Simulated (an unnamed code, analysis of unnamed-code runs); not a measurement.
# Preparing Al2O3 (R-3c) as a host crystal, part 2 of 3

Aim: the runs on the perfect crystal Al2O3 (R-3c) that a defect calculation needs first.

unnamed code; plane-wave PAW DFT, r2SCAN; relaxation of the host's cell and atoms (the session's first sound run).

So far: The starting structure; Host cell relaxation; Primitive cell on a dense mesh.

### Step 4. Self-consistent run

This step: plane-wave PAW DFT, r2SCAN; single point of the defect-free supercell, a test of its k-points (unnamed code).

System of this step: Al2O3 (R-3c). The cell holds 80 atoms: 32 Al and 48 O. Its edges and angles: a = 10.260 Å, b = 10.260 Å, c = 10.260 Å, α = 55.3°, β = 55.3°, γ = 55.3°.

Input file pristine.sampling/input.yaml:

```yaml
crystal:
  lattice:
    - [4.7585446013, 2.7473470398, 8.6643371708]
    - [-4.7585446013, 2.7473470398, 8.6643371708]
    - [0.0, -5.4946939797, 8.6643372025]
  atoms:
    - { symbol: Al, position: [0.4259516752, 0.4259516752, 0.4259516752] }
    - { symbol: Al, position: [0.1759516752, 0.1759516752, 0.1759516752] }
    - { symbol: Al, position: [0.3240483248, 0.3240483248, 0.3240483248] }
    - { symbol: Al, position: [0.0740483248, 0.0740483248, 0.0740483248] }
    - { symbol: O, position: [0.2781742007, 0.4718257993, 0.125] }
    - { symbol: O, position: [0.375, 0.2218257993, 0.0281742007] }
    - { symbol: O, position: [0.125, 0.2781742007, 0.4718257993] }
    - { symbol: O, position: [0.4718257993, 0.125, 0.2781742007] }
    - { symbol: O, position: [0.2218257993, 0.0281742007, 0.375] }
    - { symbol: O, position: [0.0281742007, 0.375, 0.2218257993] }
    - { symbol: Al, position: [0.4259516752, 0.4259516752, 0.9259516752] }
    - { symbol: Al, position: [0.1759516752, 0.1759516752, 0.6759516752] }
    - { symbol: Al, position: [0.3240483248, 0.3240483248, 0.8240483248] }
    - { symbol: Al, position: [0.0740483248, 0.0740483248, 0.5740483248] }
    - { symbol: O, position: [0.2781742007, 0.4718257993, 0.625] }
    - { symbol: O, position: [0.375, 0.2218257993, 0.5281742007] }
    - { symbol: O, position: [0.125, 0.2781742007, 0.9718257993] }
    - { symbol: O, position: [0.4718257993, 0.125, 0.7781742007] }
    - { symbol: O, position: [0.2218257993, 0.0281742007, 0.875] }
    - { symbol: O, position: [0.0281742007, 0.375, 0.7218257993] }
    - { symbol: Al, position: [0.4259516752, 0.9259516752, 0.4259516752] }
    - { symbol: Al, position: [0.1759516752, 0.6759516752, 0.1759516752] }
    - { symbol: Al, position: [0.3240483248, 0.8240483248, 0.3240483248] }
    - { symbol: Al, position: [0.0740483248, 0.5740483248, 0.0740483248] }
    - { symbol: O, position: [0.2781742007, 0.9718257993, 0.125] }
    - { symbol: O, position: [0.375, 0.7218257993, 0.0281742007] }
    - { symbol: O, position: [0.125, 0.7781742007, 0.4718257993] }
    - { symbol: O, position: [0.4718257993, 0.625, 0.2781742007] }
    - { symbol: O, position: [0.2218257993, 0.5281742007, 0.375] }
    - { symbol: O, position: [0.0281742007, 0.875, 0.2218257993] }
    - { symbol: Al, position: [0.4259516752, 0.9259516752, 0.9259516752] }
    - { symbol: Al, position: [0.1759516752, 0.6759516752, 0.6759516752] }
    - { symbol: Al, position: [0.3240483248, 0.8240483248, 0.8240483248] }
    - { symbol: Al, position: [0.0740483248, 0.5740483248, 0.5740483248] }
    - { symbol: O, position: [0.2781742007, 0.9718257993, 0.625] }
    - { symbol: O, position: [0.375, 0.7218257993, 0.5281742007] }
    - { symbol: O, position: [0.125, 0.7781742007, 0.9718257993] }
    - { symbol: O, position: [0.4718257993, 0.625, 0.7781742007] }
    - { symbol: O, position: [0.2218257993, 0.5281742007, 0.875] }
    - { symbol: O, position: [0.0281742007, 0.875, 0.7218257993] }
    - { symbol: Al, position: [0.9259516752, 0.4259516752, 0.4259516752] }
    - { symbol: Al, position: [0.6759516752, 0.1759516752, 0.1759516752] }
    - { symbol: Al, position: [0.8240483248, 0.3240483248, 0.3240483248] }
    - { symbol: Al, position: [0.5740483248, 0.0740483248, 0.0740483248] }
    - { symbol: O, position: [0.7781742007, 0.4718257993, 0.125] }
    - { symbol: O, position: [0.875, 0.2218257993, 0.0281742007] }
    - { symbol: O, position: [0.625, 0.2781742007, 0.4718257993] }
    - { symbol: O, position: [0.9718257993, 0.125, 0.2781742007] }
    - { symbol: O, position: [0.7218257993, 0.0281742007, 0.375] }
    - { symbol: O, position: [0.5281742007, 0.375, 0.2218257993] }
    - { symbol: Al, position: [0.9259516752, 0.4259516752, 0.9259516752] }
    - { symbol: Al, position: [0.6759516752, 0.1759516752, 0.6759516752] }
    - { symbol: Al, position: [0.8240483248, 0.3240483248, 0.8240483248] }
    - { symbol: Al, position: [0.5740483248, 0.0740483248, 0.5740483248] }
    - { symbol: O, position: [0.7781742007, 0.4718257993, 0.625] }
    - { symbol: O, position: [0.875, 0.2218257993, 0.5281742007] }
    - { symbol: O, position: [0.625, 0.2781742007, 0.9718257993] }
    - { symbol: O, position: [0.9718257993, 0.125, 0.7781742007] }
    - { symbol: O, position: [0.7218257993, 0.0281742007, 0.875] }
    - { symbol: O, position: [0.5281742007, 0.375, 0.7218257993] }
    - { symbol: Al, position: [0.9259516752, 0.9259516752, 0.4259516752] }
    - { symbol: Al, position: [0.6759516752, 0.6759516752, 0.1759516752] }
    - { symbol: Al, position: [0.8240483248, 0.8240483248, 0.3240483248] }
    - { symbol: Al, position: [0.5740483248, 0.5740483248, 0.0740483248] }
    - { symbol: O, position: [0.7781742007, 0.9718257993, 0.125] }
    - { symbol: O, position: [0.875, 0.7218257993, 0.0281742007] }
    - { symbol: O, position: [0.625, 0.7781742007, 0.4718257993] }
    - { symbol: O, position: [0.9718257993, 0.625, 0.2781742007] }
    - { symbol: O, position: [0.7218257993, 0.5281742007, 0.375] }
    - { symbol: O, position: [0.5281742007, 0.875, 0.2218257993] }
    - { symbol: Al, position: [0.9259516752, 0.9259516752, 0.9259516752] }
    - { symbol: Al, position: [0.6759516752, 0.6759516752, 0.6759516752] }
    - { symbol: Al, position: [0.8240483248, 0.8240483248, 0.8240483248] }
    - { symbol: Al, position: [0.5740483248, 0.5740483248, 0.5740483248] }
    - { symbol: O, position: [0.7781742007, 0.9718257993, 0.625] }
    - { symbol: O, position: [0.875, 0.7218257993, 0.5281742007] }
    - { symbol: O, position: [0.625, 0.7781742007, 0.9718257993] }
    - { symbol: O, position: [0.9718257993, 0.625, 0.7781742007] }
    - { symbol: O, position: [0.7218257993, 0.5281742007, 0.875] }
    - { symbol: O, position: [0.5281742007, 0.875, 0.7218257993] }
basis:
  ecutwfc: 500
  xc_grid: 2
hamiltonian:
  xc: r2scan
kpoints:
  mp_grid: { grid: [1, 1, 1] }
scf:
  occupations: { method: fermi_dirac, width: 0.01 }
  max_iter: 80
```

Command:

```
dft run input.yaml --threads 4 --pin off --max-ram 14131MiB --backend cpu --events-out ev --progress --plain --runs-dir out
```

Numbers of over 12 decimals in the logs are rounded to 6 here.

Log:

```text
[...]
Crystal: 80 atoms, lattice volume = 679.633 Å³
Basis set: ecut = 500 eV, 17281 PW (Γ), exchange–correlation on 150×150×150 points (8 copies of the dense FFT grid, shifted against one another)
Bands: 272, of which v1, the nominal top of the filled ones, is band 192 counted from 1 (191 counted from 0)
Symmetry: 96 space group operations
[...]
k-points: 1
[...]
SCF iter   1: F=—  HF=-44720.457638 eV  |F-HF|=—  |Δ(HF+E_count)|=         —  Δρ=8.47e-3  dr2=4.65e-1  dr2_τ=5.09e0  ethr=1.77e-3  ⟨swp⟩=6.0  Hψ=1228  notcnv=0  defer=46
[...]
SCF iter   7: F=-44724.630152 eV  HF=-44724.630152 eV  |F-HF|=8.93e-8  |Δ(HF+E_count)|=   3.64e-6  Δρ=4.72e-6  dr2=1.69e-7  dr2_τ=3.46e-9  ethr=1.77e-10  ⟨swp⟩=2.0  Hψ=608  notcnv=0
SCF 1 converged in 7 iterations: F = -44724.630152 eV  dr2 = 1.69e-7
[...]
SCF converged after 7 iterations
Free energy (F): -44724.630152 eV
[...]
Internal energy: -44724.630152 eV  (E = F + TS)
E sigma→0 (E₀):  -44724.630152 eV
Fermi energy:    10.920824 eV
[...]
```

Elapsed: 7.3 s, on 4 threads of Arm Neoverse V1, shared host; peak memory 1.2 GiB.

This step gave:

* energy over dense mesh: 0.004791 eV/atom

### Step 5. Defect free supercell relaxed from its symmetric sites

This cell, the one that will hold the defects, is built from the relaxed host. Its coarser k-points can move the atoms a little, so it is relaxed from the symmetric sites, as the reference for the test of stability.

This step: plane-wave PAW DFT, r2SCAN; relaxation of the defect-free supercell from its symmetric sites (unnamed code).

pristine.symmetric/input.yaml, as its differences from pristine.sampling/input.yaml of step 4:

```diff
@@ -96 +96,12 @@
   max_iter: 80
+output:
+  forces: true
+relax:
+  f_tol: 0.01
+  max_steps: 60
+  escape_saddle: false
+checkpoint:
+  write: "../pristine.symmetric.run"
+  compress: false
+  write_wavefunctions: false
+  write_every: 100000
```

Log:

```text
[...]
Crystal: 80 atoms, lattice volume = 679.633 Å³
Basis set: ecut = 500 eV, 17281 PW (Γ), exchange–correlation on 150×150×150 points (8 copies of the dense FFT grid, shifted against one another)
Bands: 272, of which v1, the nominal top of the filled ones, is band 192 counted from 1 (191 counted from 0)
Symmetry: 96 space group operations
[...]
k-points: 1
[...]
SCF iter   1: F=—  HF=-44720.457637 eV  |F-HF|=—  |Δ(HF+E_count)|=         —  Δρ=8.47e-3  dr2=4.65e-1  dr2_τ=5.09e0  ethr=1.77e-3  ⟨swp⟩=6.0  Hψ=1228  notcnv=0  defer=46
[...]
SCF iter   7: F=-44724.630152 eV  HF=-44724.630152 eV  |F-HF|=9.14e-8  |Δ(HF+E_count)|=   3.64e-6  Δρ=4.74e-6  dr2=1.72e-7  dr2_τ=3.34e-9  ethr=6.51e-10  ⟨swp⟩=4.0  Hψ=752  notcnv=0
SCF 1 converged in 7 iterations: F = -44724.630152 eV  dr2 = 1.72e-7
[...]
relax step   1: F+E_penalty+E_count = -44724.63015175 eV  Δ(F+E_penalty+E_count) = +0.000e0 eV  max|allowed force component| = 3.127e-2 eV/Å  Δτ_max = 0.0000 Å  (7 SCF iters, dr2 threshold 2.50e-6 eV, accepted)
[...]
relax step   2: F+E_penalty+E_count = -44724.63082846 eV  Δ(F+E_penalty+E_count) = -6.767e-4 eV  max|allowed force component| = 1.580e-2 eV/Å  Δτ_max = 0.0008 Å  (5 SCF iters, accepted)
relax step   3: F+E_penalty+E_count = -44724.63106124 eV  Δ(F+E_penalty+E_count) = -2.328e-4 eV  max|allowed force component| = 1.046e-2 eV/Å  Δτ_max = 0.0004 Å  (4 SCF iters, accepted)
SCF iter   1: F=—  HF=-44724.630824 eV  |F-HF|=—  |Δ(HF+E_count)|=         —  Δρ=5.31e-5  dr2=2.17e-5  dr2_τ=3.43e-5  ethr=1.70e-7  ⟨swp⟩=2.0  Hψ=459  notcnv=0  defer=26
[...]
SCF iter   4: F=-44724.631163 eV  HF=-44724.631163 eV  |F-HF|=1.87e-9  |Δ(HF+E_count)|=   4.51e-8  Δρ=2.57e-6  dr2=2.13e-8  dr2_τ=1.33e-9  ethr=2.60e-11  ⟨swp⟩=4.0  Hψ=727  notcnv=0
SCF 4 converged in 4 iterations: F = -44724.631163 eV  dr2 = 2.13e-8
relax step   4: F+E_penalty+E_count = -44724.63116336 eV  Δ(F+E_penalty+E_count) = -1.021e-4 eV  max|allowed force component| = 2.000e-4 eV/Å  Δτ_max = 0.0006 Å  (4 SCF iters, accepted)
[...]
SCF iter   2: F=-44724.631163 eV  HF=-44724.631163 eV  |F-HF|=9.46e-10  |Δ(HF+E_count)|=   1.96e-9  Δρ=1.38e-6  dr2=7.04e-9  dr2_τ=5.22e-10  ethr=5.54e-12  ⟨swp⟩=2.0  Hψ=468  notcnv=0
SCF 5 converged in 2 iterations: F = -44724.631163 eV  dr2 = 7.04e-9
SCF converged after 2 iterations
Free energy (F): -44724.631163 eV
[...]
Internal energy: -44724.631163 eV  (E = F + TS)
E sigma→0 (E₀):  -44724.631163 eV
Fermi energy:    10.923576 eV
[...]
--- Forces (eV/Å), atoms counted from 1 ---
  atom   1  Al     0.00000000     0.00000000     0.00010213
  atom   2  Al    -0.00000000     0.00000000     0.00010213
  atom   3  Al     0.00000000    -0.00000000    -0.00010213
  atom   4  Al    -0.00000000    -0.00000000    -0.00010213
  atom   5  O     -0.00020176     0.00000000     0.00000000
  atom   6  O     -0.00010088     0.00017473    -0.00000000
  atom   7  O      0.00010088    -0.00017473     0.00000000
  atom   8  O      0.00010088     0.00017473    -0.00000000
  atom   9  O      0.00020176    -0.00000000     0.00000000
  atom  10  O     -0.00010088    -0.00017473     0.00000000
  atom  11  Al     0.00000000     0.00000000     0.00010213
  atom  12  Al    -0.00000000     0.00000000     0.00010213
  atom  13  Al     0.00000000    -0.00000000    -0.00010213
  atom  14  Al    -0.00000000    -0.00000000    -0.00010213
  atom  15  O     -0.00020176     0.00000000     0.00000000
  atom  16  O     -0.00010088     0.00017473    -0.00000000
  atom  17  O      0.00010088    -0.00017473     0.00000000
  atom  18  O      0.00010088     0.00017473    -0.00000000
  atom  19  O      0.00020176     0.00000000    -0.00000000
  atom  20  O     -0.00010088    -0.00017473     0.00000000
  atom  21  Al     0.00000000     0.00000000     0.00010213
  atom  22  Al     0.00000000     0.00000000     0.00010213
  atom  23  Al     0.00000000    -0.00000000    -0.00010213
  atom  24  Al    -0.00000000    -0.00000000    -0.00010213
  atom  25  O     -0.00020176    -0.00000000    -0.00000000
  atom  26  O     -0.00010088     0.00017473    -0.00000000
  atom  27  O      0.00010088    -0.00017473     0.00000000
  atom  28  O      0.00010088     0.00017473    -0.00000000
  atom  29  O      0.00020176    -0.00000000    -0.00000000
  atom  30  O     -0.00010088    -0.00017473     0.00000000
  atom  31  Al     0.00000000     0.00000000     0.00010213
  atom  32  Al     0.00000000     0.00000000     0.00010213
  atom  33  Al     0.00000000    -0.00000000    -0.00010213
  atom  34  Al    -0.00000000    -0.00000000    -0.00010213
  atom  35  O     -0.00020176    -0.00000000     0.00000000
  atom  36  O     -0.00010088     0.00017473    -0.00000000
  atom  37  O      0.00010088    -0.00017473     0.00000000
  atom  38  O      0.00010088     0.00017473    -0.00000000
  atom  39  O      0.00020176    -0.00000000    -0.00000000
  atom  40  O     -0.00010088    -0.00017473     0.00000000
[...]
atom  69  O      0.00020176    -0.00000000    -0.00000000
  atom  70  O     -0.00010088    -0.00017473     0.00000000
  atom  71  Al     0.00000000     0.00000000     0.00010213
  atom  72  Al    -0.00000000     0.00000000     0.00010213
  atom  73  Al     0.00000000    -0.00000000    -0.00010213
  atom  74  Al    -0.00000000    -0.00000000    -0.00010213
  atom  75  O     -0.00020176    -0.00000000    -0.00000000
  atom  76  O     -0.00010088     0.00017473    -0.00000000
  atom  77  O      0.00010088    -0.00017473     0.00000000
  atom  78  O      0.00010088     0.00017473    -0.00000000
  atom  79  O      0.00020176    -0.00000000    -0.00000000
  atom  80  O     -0.00010088    -0.00017473     0.00000000
  max |Σ_I F_I| component: 3.52e-19 eV/Å
--- Relaxed structure (4 steps of the walk, 4 accepted, 0 SCFs on fresh bases) ---
  F+E_penalty+E_count = -44724.63116336 eV   max|allowed force component| = 2.000e-4 eV/Å
  atoms:
    - { symbol: Al, position: [0.425968, 0.425968, 0.425968] }
    - { symbol: Al, position: [0.175968, 0.175968, 0.175968] }
    - { symbol: Al, position: [0.324032, 0.324032, 0.324032] }
    - { symbol: Al, position: [0.074032, 0.074032, 0.074032] }
    - { symbol: O, position: [0.278306, 0.471694, 0.125000] }
    - { symbol: O, position: [0.375, 0.221694, 0.028306] }
    - { symbol: O, position: [0.125000, 0.278306, 0.471694] }
    - { symbol: O, position: [0.471694, 0.125000, 0.278306] }
    - { symbol: O, position: [0.221694, 0.028306, 0.375000] }
    - { symbol: O, position: [0.028306, 0.375000, 0.221694] }
    - { symbol: Al, position: [0.425968, 0.425968, 0.925968] }
    - { symbol: Al, position: [0.175968, 0.175968, 0.675968] }
    - { symbol: Al, position: [0.324032, 0.324032, 0.824032] }
    - { symbol: Al, position: [0.074032, 0.074032, 0.574032] }
    - { symbol: O, position: [0.278306, 0.471694, 0.625000] }
    - { symbol: O, position: [0.375, 0.221694, 0.528306] }
    - { symbol: O, position: [0.125, 0.278306, 0.971694] }
    - { symbol: O, position: [0.471694, 0.125000, 0.778306] }
    - { symbol: O, position: [0.221694, 0.028306, 0.875000] }
    - { symbol: O, position: [0.028306, 0.375, 0.721694] }
    - { symbol: Al, position: [0.425968, 0.925968, 0.425968] }
    - { symbol: Al, position: [0.175968, 0.675968, 0.175968] }
    - { symbol: Al, position: [0.324032, 0.824032, 0.324032] }
    - { symbol: Al, position: [0.074032, 0.574032, 0.074032] }
    - { symbol: O, position: [0.278306, 0.971694, 0.125] }
    - { symbol: O, position: [0.375, 0.721694, 0.028306] }
    - { symbol: O, position: [0.125000, 0.778306, 0.471694] }
    - { symbol: O, position: [0.471694, 0.625, 0.278306] }
    - { symbol: O, position: [0.221694, 0.528306, 0.375000] }
    - { symbol: O, position: [0.028306, 0.875000, 0.221694] }
    - { symbol: Al, position: [0.425968, 0.925968, 0.925968] }
    - { symbol: Al, position: [0.175968, 0.675968, 0.675968] }
    - { symbol: Al, position: [0.324032, 0.824032, 0.824032] }
    - { symbol: Al, position: [0.074032, 0.574032, 0.574032] }
    - { symbol: O, position: [0.278306, 0.971694, 0.625000] }
    - { symbol: O, position: [0.375000, 0.721694, 0.528306] }
    - { symbol: O, position: [0.125000, 0.778306, 0.971694] }
    - { symbol: O, position: [0.471694, 0.625, 0.778306] }
    - { symbol: O, position: [0.221694, 0.528306, 0.875000] }
    - { symbol: O, position: [0.028306, 0.875000, 0.721694] }
    - { symbol: Al, position: [0.925968, 0.425968, 0.425968] }
    - { symbol: Al, position: [0.675968, 0.175968, 0.175968] }
    - { symbol: Al, position: [0.824032, 0.324032, 0.324032] }
    - { symbol: Al, position: [0.574032, 0.074032, 0.074032] }
    - { symbol: O, position: [0.778306, 0.471694, 0.125] }
    - { symbol: O, position: [0.875000, 0.221694, 0.028306] }
    - { symbol: O, position: [0.625, 0.278306, 0.471694] }
    - { symbol: O, position: [0.971694, 0.125000, 0.278306] }
    - { symbol: O, position: [0.721694, 0.028306, 0.375000] }
    - { symbol: O, position: [0.528306, 0.375000, 0.221694] }
    - { symbol: Al, position: [0.925968, 0.425968, 0.925968] }
    - { symbol: Al, position: [0.675968, 0.175968, 0.675968] }
    - { symbol: Al, position: [0.824032, 0.324032, 0.824032] }
    - { symbol: Al, position: [0.574032, 0.074032, 0.574032] }
    - { symbol: O, position: [0.778306, 0.471694, 0.625000] }
    - { symbol: O, position: [0.875000, 0.221694, 0.528306] }
    - { symbol: O, position: [0.625000, 0.278306, 0.971694] }
    - { symbol: O, position: [0.971694, 0.125000, 0.778306] }
    - { symbol: O, position: [0.721694, 0.028306, 0.875000] }
    - { symbol: O, position: [0.528306, 0.375000, 0.721694] }
    - { symbol: Al, position: [0.925968, 0.925968, 0.425968] }
    - { symbol: Al, position: [0.675968, 0.675968, 0.175968] }
    - { symbol: Al, position: [0.824032, 0.824032, 0.324032] }
    - { symbol: Al, position: [0.574032, 0.574032, 0.074032] }
    - { symbol: O, position: [0.778306, 0.971694, 0.125000] }
    - { symbol: O, position: [0.875000, 0.721694, 0.028306] }
    - { symbol: O, position: [0.625000, 0.778306, 0.471694] }
    - { symbol: O, position: [0.971694, 0.625, 0.278306] }
    - { symbol: O, position: [0.721694, 0.528306, 0.375000] }
    - { symbol: O, position: [0.528306, 0.875000, 0.221694] }
    - { symbol: Al, position: [0.925968, 0.925968, 0.925968] }
    - { symbol: Al, position: [0.675968, 0.675968, 0.675968] }
    - { symbol: Al, position: [0.824032, 0.824032, 0.824032] }
    - { symbol: Al, position: [0.574032, 0.574032, 0.574032] }
    - { symbol: O, position: [0.778306, 0.971694, 0.625000] }
    - { symbol: O, position: [0.875, 0.721694, 0.528306] }
    - { symbol: O, position: [0.625000, 0.778306, 0.971694] }
    - { symbol: O, position: [0.971694, 0.625000, 0.778306] }
    - { symbol: O, position: [0.721694, 0.528306, 0.875000] }
    - { symbol: O, position: [0.528306, 0.875000, 0.721694] }
```

Wall time 24 s (4 threads); peak memory 1.2 GiB.

Hardly anything moved in the relaxation; the energy changed by under 0.2 meV an atom.

(Part 2 of 3 ends here.)

[Logs are printed without paths, hosts, clocks, repeated set-up lines and the standing remarks that a program may print on its own settings, such as how far it seeks lower states.]

[Hosts, paths, dates, database ids (printed as entryN), source tags and the programs' standing remarks are cut or masked in the printed files.]

[Runs of the host that timed out are not shown.]

[For some hosts the program warned that the k-mesh of the response run may be too coarse for force constants and the static dielectric constant; such warnings are not always shown.]
